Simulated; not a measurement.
# V_P in AlP (F-43m), charge 0, part 2 of 2

How does the lattice of AlP (F-43m) respond to V_P at charge 0, and which states lie at the filling edge? The model is a cell of 64 host atoms with 1 P taken out.

Plane-wave PAW DFT, HSE06; relaxation and single points of a defect supercell.

So far: The starting structure; Relaxing the atoms, HSE06.

In doubt: a hybrid run on one k-point (step 3), which bears on gaps, levels and energies.

### Step 3. Levels and charges at this geometry

Level of this step: plane-wave PAW DFT, HSE06; single point of a neutral defect supercell on the structure relaxed with HSE06.

This run also reports how far each state near the gap is spread, and the spin density at the nuclei.

File q0_M1.point/input.yaml:

```yaml
crystal:
  checkpoint: "../q0_M1.relax_smeared.run"
  host: checkpoint
basis:
  ecutwfc: 420
  xc_grid: 2
hamiltonian:
  xc: hse06
kpoints:
  mp_grid: { grid: [1, 1, 1] }
magnetization:
  spin_polarized: true
  initial_magnetization: 1
  spin_locking: { lock_magnetization: hard }
scf:
  occupations: { method: fermi_dirac, width: 0.01 }
  max_iter: 80
output:
  forces: true
  eigenvalues: true
  charged_corrections:
    epsilon: 8.28
    static_epsilon: 10.4
    defect_position: [0.375, 0.375, 0.375]
  eigenstates: { localisation: true }
  populations: true
  efg: {}
  write_density: true
  write_potential: true
  volumetric_format: npy
checkpoint:
  read: "../q0_M1.relax_smeared.run"
  write: "../q0_M1.point.run"
  compress: false
  write_wavefunctions: false
  write_every: 100000
```

The run is started by

```
$ dft run input.yaml --threads 4 --pin off --max-ram 11304MiB --backend cpu --events-out ev --progress --plain --runs-dir out
```

Numbers of over 12 decimals in the logs are rounded to 6 here.

The log of the run:

```text
[...]
crystal.checkpoint: the structure is that of <dir>, a `relax` run, at its step 6: its result, under hse06 at a charge of 0 e; 63 atoms read, 0 with a starting moment; crystal.structure_sha256 for this input is
[...]
Crystal: 63 atoms, lattice volume = 1309.339 Å³
Basis set: ecut = 420 eV, 25677 PW (Γ), exchange–correlation on 150×150×150 points (8 copies of the dense FFT grid, shifted against one another)
Bands: 189, of which v1, the nominal top of the filled ones, is band 126 counted from 1 (125 counted from 0)
Symmetry: 1 space group operations
[...]
k-points: 1
[...]
Stability of the state it starts from, as read at its close in the collinear treatment: not read, because the functional holds exact exchange (a hybrid, or Hartree-Fock), whose exchange loop this test does not read (fock_operator); its run was given moments
[...]
Frozen-core exchange: fock
[...]
SCF iter   2: F=-40691.058850 eV  HF=-40691.058850 eV  |F-HF|=1.72e-9  |Δ(HF+E_count)|=   3.96e-9  Δρ=2.88e-7 (↑2.88e-7 ↓2.68e-7)  dr2=4.97e-9  dr2_m=1.85e-10  M=1.000 μB ∫|m|=1.223 μB  ethr=8.40e-12  ⟨swp⟩=4.0  Hψ=752  notcnv=0  defer=18
SCF 1 converged in 2 iterations: F = -40691.058850 eV  dr2 = 4.97e-9
[...]
hybrid outer 1: dexx = +5.809e-10 eV, tail = 1.08e-8 eV
[...]
SCF iter   1: F=—  HF=-40691.058850 eV  |F-HF|=—  |Δ(HF+E_count)|=         —  Δρ=3.04e-7 (↑3.04e-7 ↓2.78e-7)  dr2=9.36e-9  dr2_m=2.01e-10  M=1.000 μB ∫|m|=1.223 μB  β_m=0.30  ethr=2.15e-11  ⟨swp⟩=15.0  Hψ=1108  notcnv=0
[...]
SCF iter   3: F=-40691.058850 eV  HF=-40691.058850 eV  |F-HF|=3.57e-10  |Δ(HF+E_count)|=  3.93e-10  Δρ=1.54e-7 (↑1.54e-7 ↓1.47e-7)  dr2=5.77e-10  dr2_m=7.50e-11  M=1.000 μB ∫|m|=1.223 μB  ethr=1.00e-12  ⟨swp⟩=7.0  Hψ=678  notcnv=0
SCF 2 converged in 3 iterations: F = -40691.058850 eV  dr2 = 5.77e-10
[...]
Magnetization: 1.0000 μB (126.0000 up, 125.0000 down)
Absolute magnetization: 1.2296 μB (∫|ρ↑−ρ↓|, with the PAW one-centre terms)
[...]
Per-site moments (μB) at R_I (Å): [(0.00324014, 0.973572), (0.00305554, 0.972239), (0.00337506, 0.972546), [... 60 left out ...]
Free energy (F): -40691.058850 eV
[...]
Internal energy: -40691.058850 eV  (E = F + TS)
E sigma→0 (E₀):  -40691.058850 eV
Entropy (-TS):   -0.000000 eV (-0.000 meV/atom)
Fermi energy:    6.540919 (↑ 6.540994, ↓ 5.510501) eV
[...]
--- Forces (eV/Å), atoms counted from 1 ---
  atom   1  Al    -0.00007552    -0.00039736     0.00032334
  atom   2  Al     0.00021592     0.00018168     0.00002493
  [... 3 atoms left out ...]
  atom   6  P     -0.00087361    -0.00078952     0.00008393
  atom   7  P      0.00058555     0.00157427    -0.00181196
  [... 3 atoms left out ...]
  atom  11  Al     0.00128117    -0.00261231    -0.00434529
  [... 6 atoms left out ...]
  atom  18  Al     0.00113300     0.00322065     0.00220577
  [... 3 atoms left out ...]
  atom  22  P      0.00103976    -0.00060209    -0.00063098
  [... 10 atoms left out ...]
  atom  33  Al     0.00404906    -0.00474487     0.00407383
  [... 2 atoms left out ...]
  atom  36  P     -0.00173957    -0.00006401    -0.00193368
  atom  37  P     -0.00213044     0.00215097     0.00024616
  [... 14 atoms left out ...]
  atom  52  P      0.00013420    -0.00037929     0.00067925
  [... 3 atoms left out ...]
  atom  56  Al    -0.00137539     0.00052254    -0.00025131
  [... 7 atoms left out ...]
  max |Σ_I F_I| component: 9.40e-5 eV/Å
--- PAW observables at the nuclei: V_zz in 10²¹ V/m², potentials from the cell's mean, atoms counted from 1 ---
  [... 10 lines on atoms farther from the defect left out ...]
  atom   6  P  V_zz =    +2.405316   η = 0.0337   by run symmetry: allowed
            electrostatic potential = -1492.840196 V   contact ρ = 15998.589635 e/Å³   contact ρ_s (e/Å³): all electrons +0.053637, valence +0.053916
  atom   7  P  V_zz =    +2.470413   η = 0.0494   by run symmetry: allowed
[...]
atom  11  Al V_zz =    +4.853453   η = 0.0211   by run symmetry: allowed
[...]
atom  18  Al V_zz =    +4.845803   η = 0.0210   by run symmetry: allowed
[...]
atom  22  P  V_zz =    +2.457358   η = 0.0638   by run symmetry: allowed
[...]
atom  33  Al V_zz =    +4.696040   η = 0.0154   by run symmetry: allowed
[...]
atom  36  P  V_zz =    +2.415481   η = 0.0181   by run symmetry: allowed
[...]
atom  37  P  V_zz =    +2.415786   η = 0.0183   by run symmetry: allowed
[...]
atom  52  P  V_zz =    +2.408818   η = 0.0274   by run symmetry: allowed
[...]
atom  56  Al V_zz =    +4.786917   η = 0.0120   by run symmetry: allowed
[...]
--- Band table (eV) ---
[...]
--- Löwdin populations: 63 sites ---
  site symbol       q [e]    m [muB]
     0     Al      2.5663     0.0254
     1     Al      2.5681     0.0236
  [... 3 atoms left out ...]
     5      P      5.3534    -0.0015
     6      P      5.3750     0.0191
  [... 3 atoms left out ...]
    10     Al      2.6439     0.0196
  [... 6 atoms left out ...]
    17     Al      2.6442     0.0197
  [... 3 atoms left out ...]
    21      P      5.3752     0.0191
  [... 10 atoms left out ...]
    32     Al      2.6504     0.0206
  [... 2 atoms left out ...]
    35      P      5.3530    -0.0016
    36      P      5.3531    -0.0015
  [... 14 atoms left out ...]
    51      P      5.3532    -0.0016
  [... 3 atoms left out ...]
    55     Al      2.6468     0.0203
  [... 7 atoms left out ...]
  spilling = 0.008156 (of n_electrons = 251.000000)
```

The job ended after 2.6 min (4 threads of Arm Neoverse V1, shared host; peak memory 2.5 GiB; 9.6 min of CPU time).

The column dr2 measures how far the density is from self-consistency, as an energy; F and HF (Harris–Foulkes) agree once it is small.

From eigenstates.tsv, first k-point; energies on the run's zero. The participation number counts the atoms that a state is spread over, of 63; bands count from 0.

```tsv
spin	band	energy (eV)	occupation	participation	largest share on	share
down	119	3.595	1.00	29.5	P54	0.07
down	120	3.595	1.00	22.8	P46	0.10
down	121	4.120	1.00	10.7	Al33	0.15
down	122	4.275	1.00	45.8	P15	0.04
down	123	4.276	1.00	45.8	P23	0.04
down	124	4.279	1.00	47.0	P39	0.04
down	125	6.734	0.00	58.3	Al2	0.02
down	126	6.760	0.00	58.3	Al40	0.02
down	127	6.814	0.00	58.0	Al1	0.02
down	128	7.226	0.00	8.6	Al11	0.23
down	129	7.229	0.00	7.9	Al56	0.31
up	120	3.592	1.00	22.0	P38	0.09
up	121	4.106	1.00	10.8	Al33	0.15
up	122	4.271	1.00	47.0	P39	0.04
up	123	4.274	1.00	45.8	P15	0.04
up	124	4.274	1.00	45.8	P15	0.04
up	125	6.391	1.00	57.7	Al40	0.02
up	126	6.691	0.00	58.3	Al2	0.02
up	127	6.796	0.00	58.1	Al1	0.02
up	128	7.171	0.00	13.0	Al56	0.13
up	129	7.206	0.00	8.7	Al18	0.23
up	130	7.210	0.00	8.7	Al33	0.23
```

Under HSE06 at the zone centre alone, the highest filled state is spin up, spread over 58 of 63 atoms, and the lowest empty one, 0.30 eV above it, is spin up, spread over 58 of 63 atoms.

Valence electrons by atom (Löwdin), nearest atoms first, with the excess over far atoms of the same element, which can also hold differences between inequivalent host sites (the log counts sites from 0):

```tsv
atom	distance from the centre (Å)	electrons	excess
Al33	2.33	2.650	0.080
Al56	2.35	2.647	0.076
Al18	2.35	2.644	0.074
Al11	2.36	2.644	0.073
P37	3.83	5.353	-0.020
P7	3.83	5.375	0.002
P36	3.83	5.353	-0.020
P52	3.84	5.353	-0.020
```

The atoms' spheres hold 0.11 of the 1 μB, none over 0.01 μB.

Contact couplings A = (2/3) μ0 ge μB gN μN ρs / (2S h), for each element's most abundant magnetic isotope:

```tsv
atom	isotope	distance from the centre (Å)	contact spin density (e/Å³)	A (MHz)
P38	31P	6.70	0.504	135.3
P54	31P	6.69	0.503	135.1
P46	31P	6.70	0.503	135.1
P62	31P	6.70	0.503	135.1
P7	31P	3.83	0.495	132.7
P14	31P	3.84	0.494	132.7
P22	31P	3.84	0.494	132.7
P30	31P	3.84	0.492	132.0
P61	31P	6.70	0.0685	18.4
P53	31P	6.69	0.0680	18.3
```

Valence density in the ac plane at fractional y = 0.375, through the centre, with atoms of P within 0.45 Å of it. It is the smooth field of the valence electrons, not physical close to the nuclei.

Ten even steps from '_' (0.02 e/Å³) to '@' (0.67 e/Å³), each cell a mean:
```
....______......::--++****==--::......______....::==++**++==::
..____________..--**@@@@@@@@++::..____________::==%%@@%%@@##==
::____________..==%%%%----@@##--..____________::**@@++::**@@++
::____________..--%%@@++**@@##--..____________::++@@##++%%@@++
..____________..::++##@@%%##==::..__________..::--**%%%%%%**--
..................::--------::..................::::------::..
..::==++++++--::................::--++++++==::................
::++%%@@@@@@##--..____________..==##@@@@@@%%==::____________..
--##@@==::%%%%==..____________::++@@**::++@@**::____________..
--**@@**==@@%%==..____________::++@@%%==##@@++::____________..
::==##@@@@%%++--..____________..--**%%@@%%**--....__________..
..::----==--::....____________..::----==--::::........::......
................________________................::==++**++==::
..____________________________________________::==%%@@@@@@##==
::____________________________________________::**@@++::**@@++
::____________________________________________::++@@##++%%@@++
..__________________________________________..::--**%%@@%%**--
......::::::......____________......::::::......::::------::..
..--==****++==::..____________..::==++****==::................
::++@@@@%%@@##--..____________::==%%@@%%@@%%==::____________..
--##@@==::##%%==..____________::++@@**::++@@**::____________..
::**@@##++@@%%==..____________::==@@%%++##@@++::____________..
::==**%%%%##++::..____________..--++%%%%%%**--..____________..
..::::------::....................::------::..................
```
Columns run along a (10.9 Å), rows up along c (10.9 Å). Atoms in or near the plane, at fractional coordinates: P at (0.13, 0.13), P at (0.13, 0.62), P at (0.37, 0.88), P at (0.62, 0.13), P at (0.87, 0.38), P at (0.62, 0.62), P at (0.87, 0.88).

Electrostatic potential energy in the ac plane at fractional y = 0.375, through the centre, with atoms of P within 0.45 Å of it. With pseudopotentials it is smooth inside the atoms' cores, unlike the true potential.

Ten even steps from '_' (-58 eV) to '@' (9 eV), each cell a mean:
```
@@@@@@@@@@@@@@@@@@@@@@%%%%@@@@@@@@@@@@@@@@@@@@@@@@@@%%%%%%@@@@
@@@@@@@@@@@@@@@@@@%%++----**%%@@@@@@@@@@@@@@@@@@@@##==--++##@@
@@@@@@@@@@@@@@@@@@##::____--%%@@@@@@@@@@@@@@@@@@%%==____..++@@
@@@@@@@@@@@@@@@@@@##--____==%%@@@@@@@@@@@@@@@@@@%%++..__::**@@
@@@@@@@@@@@@@@@@@@@@##****%%@@@@@@@@@@@@@@@@@@@@@@%%##**##%%@@
@@@@@@@@@@@@@@@@@@@@@@@@@@@@@@@@@@@@@@@@@@@@@@@@@@@@@@@@@@@@@@
@@@@@@%%%%@@@@@@@@@@@@@@@@@@@@@@@@@@@@%%@@@@@@@@@@@@@@@@@@@@@@
@@@@##==--++%%@@@@@@@@@@@@@@@@@@@@%%++--==##@@@@@@@@@@@@@@@@@@
@@%%--____..**@@@@@@@@@@@@@@@@@@@@**______==%%@@@@@@@@@@@@@@@@
@@%%==____::##@@@@@@@@@@@@@@@@@@@@**..__..++%%@@@@@@@@@@@@@@@@
@@@@%%****##%%@@@@@@@@@@@@@@@@@@@@%%##****%%@@@@@@@@@@@@@@@@@@
@@@@@@@@@@@@@@@@@@@@@@@@@@@@@@@@@@@@@@@@@@@@@@@@@@@@@@@@@@@@@@
@@@@@@@@@@@@@@@@@@@@@@@@@@@@@@@@@@@@@@@@@@@@@@@@@@@@%%%%@@@@@@
@@@@@@@@@@@@@@@@@@@@@@@@@@@@@@@@@@@@@@@@@@@@@@@@@@##==--++%%@@
@@@@@@@@@@@@@@@@@@@@@@@@@@@@@@@@@@@@@@@@@@@@@@@@%%==______++@@
@@@@@@@@@@@@@@@@@@@@@@@@@@@@@@@@@@@@@@@@@@@@@@@@%%++..__::**@@
@@@@@@@@@@@@@@@@@@@@@@@@@@@@@@@@@@@@@@@@@@@@@@@@@@%%##**##%%@@
@@@@@@@@@@@@@@@@@@@@@@@@@@@@@@@@@@@@@@@@@@@@@@@@@@@@@@@@@@@@@@
@@@@@@%%%%%%@@@@@@@@@@@@@@@@@@@@@@@@%%%%%%@@@@@@@@@@@@@@@@@@@@
@@%%**--::++%%@@@@@@@@@@@@@@@@@@@@##==::==##@@@@@@@@@@@@@@@@@@
@@%%--____..**@@@@@@@@@@@@@@@@@@@@++______==%%@@@@@@@@@@@@@@@@
@@%%++..__--##@@@@@@@@@@@@@@@@@@@@**::__..++@@@@@@@@@@@@@@@@@@
@@@@%%##**##@@@@@@@@@@@@@@@@@@@@@@%%##**##%%@@@@@@@@@@@@@@@@@@
@@@@@@@@@@@@@@@@@@@@@@@@@@@@@@@@@@@@@@@@@@@@@@@@@@@@@@@@@@@@@@
```
Columns run along a (10.9 Å; values clipped at the 3rd and 97th percentile), rows up along c (10.9 Å). Atoms in or near the plane, at fractional coordinates: P at (0.13, 0.13), P at (0.13, 0.62), P at (0.37, 0.88), P at (0.62, 0.13), P at (0.87, 0.38), P at (0.62, 0.62), P at (0.87, 0.88).

From the caveats of place-levels on the HSE06 run of this state at the zone centre alone, each cut to its opening words:

- charge 0 (1 μB): its energy less the host's errs by more the larger the cell: their exchange is not summed between the same points
- charge 0 (1 μB): its only k-point is the zone centre, where a defect's energies can be off by tenths of an eV or more
- charge 0 (1 μB): its displacements don't fall off away from the defect: farther atoms stand 0.015 Å off the host's places
- charge 0 (1 μB): flagged: gap may close across zone
- charge 0 (1 μB): flagged: stability check not made

### Step 4. Outcome

```json
{
 "charge": "0",
 "total moment": "1.00 μB, locked in the input",
 "energy gained in the first finished relaxation of this state as set up": "0.91 eV, from the randomly displaced start",
 "largest displacement from the ideal sites": "0.03 Å",
 "atoms nearest to the centre": "Al 2.33, Al 2.35, Al 2.35, Al 2.36, P 3.83, P 3.83, P 3.83, P 3.84, P 3.84, P 3.84, P 3.84, P 3.84, P 3.84, P 3.84 Å",
 "highest filled state at the first k-point": "spin up, spread over 58 of 63 atoms",
 "lowest empty state at the first k-point": "0.30 eV above it, spin up, spread over 58 of 63 atoms"
}
```

In words: At charge 0 the cell relaxes by 0.91 eV from its start (a figure that depends in part on that start) in its first finished relaxation; after the last one (HSE06) atoms stand up to 0.03 Å from the ideal sites; at the first k-point the highest filled state is spread over 58 of 63 atoms and the lowest empty one lies 0.30 eV above it. place-levels (HSE06) holds charge 0 at 1 μB. The energy fell by 0.906 eV from the randomly displaced start; against the sites as typed, P7 ends farthest off, by 0.03 Å, once the mean shift is taken out. Under HSE06 the spin or a carrier reads as spread out; as far as it is, those hyperfine couplings shrink as the cell grows and aren't those of a centre alone. Limits: sampling at the zone centre alone can move energies of charged and open-shell states by tenths of an eV or more in cells of this size.

[Logs are printed without paths, hosts, clocks, repeated set-up lines and the standing remarks that a program may print on its own settings, such as how far it seeks lower states.]

[Hosts, paths, dates, database ids (printed as entryN), source tags and the programs' standing remarks are cut or masked in the printed files.]

[A defect's name tells the site on which it was built; relaxed atoms can leave that site.]

[For some hosts the program warned that the k-mesh of the response run may be too coarse for force constants and the static dielectric constant; such warnings are not shown here.]
